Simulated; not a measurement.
# ZnS: second-harmonic generation and kin

Aim: the second-order susceptibility of ZnS, which has no centre of inversion. The cell comes from an older database entry, whose edges can differ from later determinations, mostly by under a per cent.

Method: DFT, PBE, plane-wave PAW, default files, scalar-relativistic, independent-particle optical response without local fields.

Report form: the programs' logs are mostly left out.

The database entry behind the starting cell differs from later determinations by our own check (about 0.1 % short), so it need not match the best structure at ambient conditions.

## (1) Set-up

The structure is cubic, space group F-43m (No. 216). Conventional cell: a = 5.404 Å, b = 5.404 Å, c = 5.404 Å, α = 90.00°, β = 90.00°, γ = 90.00°. Nearest to Zn lie 4 S at 2.34 Å. Nearest to S lie 4 Zn at 2.34 Å. Farther neighbours and most contacts between anions are not listed.

## (2) Ground state and bands

The self-consistent density comes first; it also tells whether there is a gap, which decides the occupations and the need for a Drude term.

This step: DFT, PBE, plane-wave PAW, default files, scalar-relativistic, ground state.

input.yaml

```yaml
crystal:
  lattice:
    - [0.0, 2.702, 2.702]
    - [2.702, 0.0, 2.702]
    - [2.702, 2.702, 0.0]
  atoms:
    - { symbol: Zn, position: [0.75, 0.75, 0.75] }
    - { symbol: S, position: [0.0, 0.0, 0.0] }
kpoints:
  mp_grid: { grid: [7, 7, 7] }
  band_path:
    path:
      - [[0.0, 0.0, 0.0], [0.5, 0.0, 0.5], [0.5, 0.25, 0.75], [0.375, 0.375, 0.75], [0.0, 0.0, 0.0], [0.5, 0.5, 0.5], [0.625, 0.25, 0.625], [0.5, 0.25, 0.75], [0.5, 0.5, 0.5], [0.375, 0.375, 0.75]]
      - [[0.625, 0.25, 0.625], [0.5, 0.0, 0.5]]
    npoints: 6
scf:
  occupations: { method: fermi_dirac, width: 0.05 }
  n_extra_bands: 6
hamiltonian:
  xc: pbe
  pseudopotentials: { kind: paw }
output:
  forces: true
  stress: true
  populations: true
  write_bands: true
  write_density: true
  write_potential: true
  elf: true
  volumetric_format: npy
```

On the command line:

```sh
dft run input.yaml --threads 4 --pin off --max-ram 8192MiB --backend cpu --events-out ev --progress --plain --runs-dir out
```

Wall time 0.83 s (4 threads of Arm Neoverse V2, shared host); peak memory 0.31 GiB; 2.8 s of CPU time.

This step gave:

```
free energy                  : -4222.7293 eV
Fermi energy                 : 6.873 eV
gap by band count            : 2.109 eV
electrons                    : 18
symmetry operations          : 24
pressure                     : 1.602 GPa
gap on the k-mesh            : 2.109 eV
volume                       : 39.45 Å³
gap on the path              : 2.109 eV
least direct gap on the path : 2.109 eV
```

There is a gap, 2.11 eV on the path. The cell is left with a pressure of 1.6 GPa, as it stands unrelaxed at this level.

## (3) Spectrum

With the density converged, the vertical transitions are summed over the zone.

This step: DFT, PBE, plane-wave PAW, default files, scalar-relativistic, independent-particle optical response without local fields.

input.yaml, the sections that differ from step 2:

```yaml
kpoints:
  mp_grid: { grid: [7, 7, 7] }
scf:
  occupations: { method: fixed }
output:
  optics:
    e_range: [0, 20]
    de: 0.05
    sigma: 0.1
    nscf_kmesh: { grid: [8, 8, 8] }
    bands: { spectra_wanted_up_to: 20 }
# crystal, hamiltonian: as in step 2
```

Run time: 4.1 s. Hardware: 4 threads; peak memory 0.51 GiB.

This step gave:

| Item | Value |
| --- | --- |
| electronic dielectric constant ε∞, mean over x, y and z (by symmetry where fewer were run) | 6.305 |
| absorption onset, first axis (α over 10⁴ cm⁻¹, or the direct gap if that lies higher) | 2.145 eV |
| main peak of Im epsilon, first axis | 5.939 eV |
| photocurrent from vertical transitions in a film 500 nm thick on a perfect mirror (two passes), AM1.5G, no front reflection, all carriers collected | 11.35 mA/cm² |
| least direct gap on the mesh | 2.109 eV |
| bands summed | 30 |
| spectra valid up to | 31.53 eV |
| program's estimate of the k-sum error in Im epsilon | 0.16 % |
| electrons in the f-sum | 8.927 |

The Im ε, any direction has structure finer than the step of the table below, so its rows give means over 1 eV, whole bins alone (the curve runs from 0 to 20 eV). Peaks (eV: height): 6.0: 21.8, 7.4: 10.6.

Im ε, any direction against photon energy; means over each step:

```csv
photon energy (eV),"Im ε, any direction"
1,0
2,0.233
3,1.24
4,4.00
5,5.55
6,13.1
7,7.84
8,7.35
9,3.81
10,2.60
11,2.10
12,1.56
13,1.12
14,0.855
15,0.552
16,0.456
17,0.440
18,0.390
19,0.432
```

## (4) Second-order susceptibility

The static χ(2) follows from first-order wave functions by the 2n+1 theorem, local fields included.

This step: DFT, PBE, plane-wave PAW, default files, scalar-relativistic, static second-order response by perturbation theory.

input.yaml, the sections that differ from step 3:

```yaml
dielectric:
  raman: true
# crystal, kpoints, scf, hamiltonian: as in step 3
# output: removed
```

Run time: 35 s. Hardware: 4 threads; peak memory 0.67 GiB.

This step gave:

| Property | Result |
| --- | --- |
| largest chi(2) component at low energy | 28.03 pm/V |

Static second-order susceptibility; symmetry ties some of these components together. Chi2, by row:

```csv
component,χ(2) (pm/V),d (pm/V)
xyz,28.03,14.02
```

## (5) Summary of results

- gap on the path: 2.11 eV
- least direct gap on the path: 2.11 eV
- electronic dielectric constant ε∞, mean over x, y and z (by symmetry where fewer were run) (independent particles): 6.30
- absorption onset, first axis (α over 10⁴ cm⁻¹, or the direct gap if that lies higher): 2.14 eV
- main peak of Im epsilon, first axis: 5.94 eV
- photocurrent from vertical transitions in a film 500 nm thick on a perfect mirror (two passes), AM1.5G, no front reflection, all carriers collected: 11.3 mA/cm²
- largest chi(2) component at low energy (second-order susceptibility): 28.0 pm/V

In words: The largest component at low energy is 28.0 pm/V. In the base spectrum excitons and phonon-assisted transitions are missing, and so are local fields; PBE gaps are as a rule too small, which pulls the onset down and ε∞ up. In the base run ε includes the program's bounded estimate of what the bands above those summed add.

[Logs are printed without paths, hosts, clocks, repeated set-up lines and the standing remarks that a program may print on its own settings, such as how far it seeks lower states.]

[Hosts, paths, dates, database ids (printed as entryN), source tags and the programs' standing remarks are cut or masked in the printed files.]
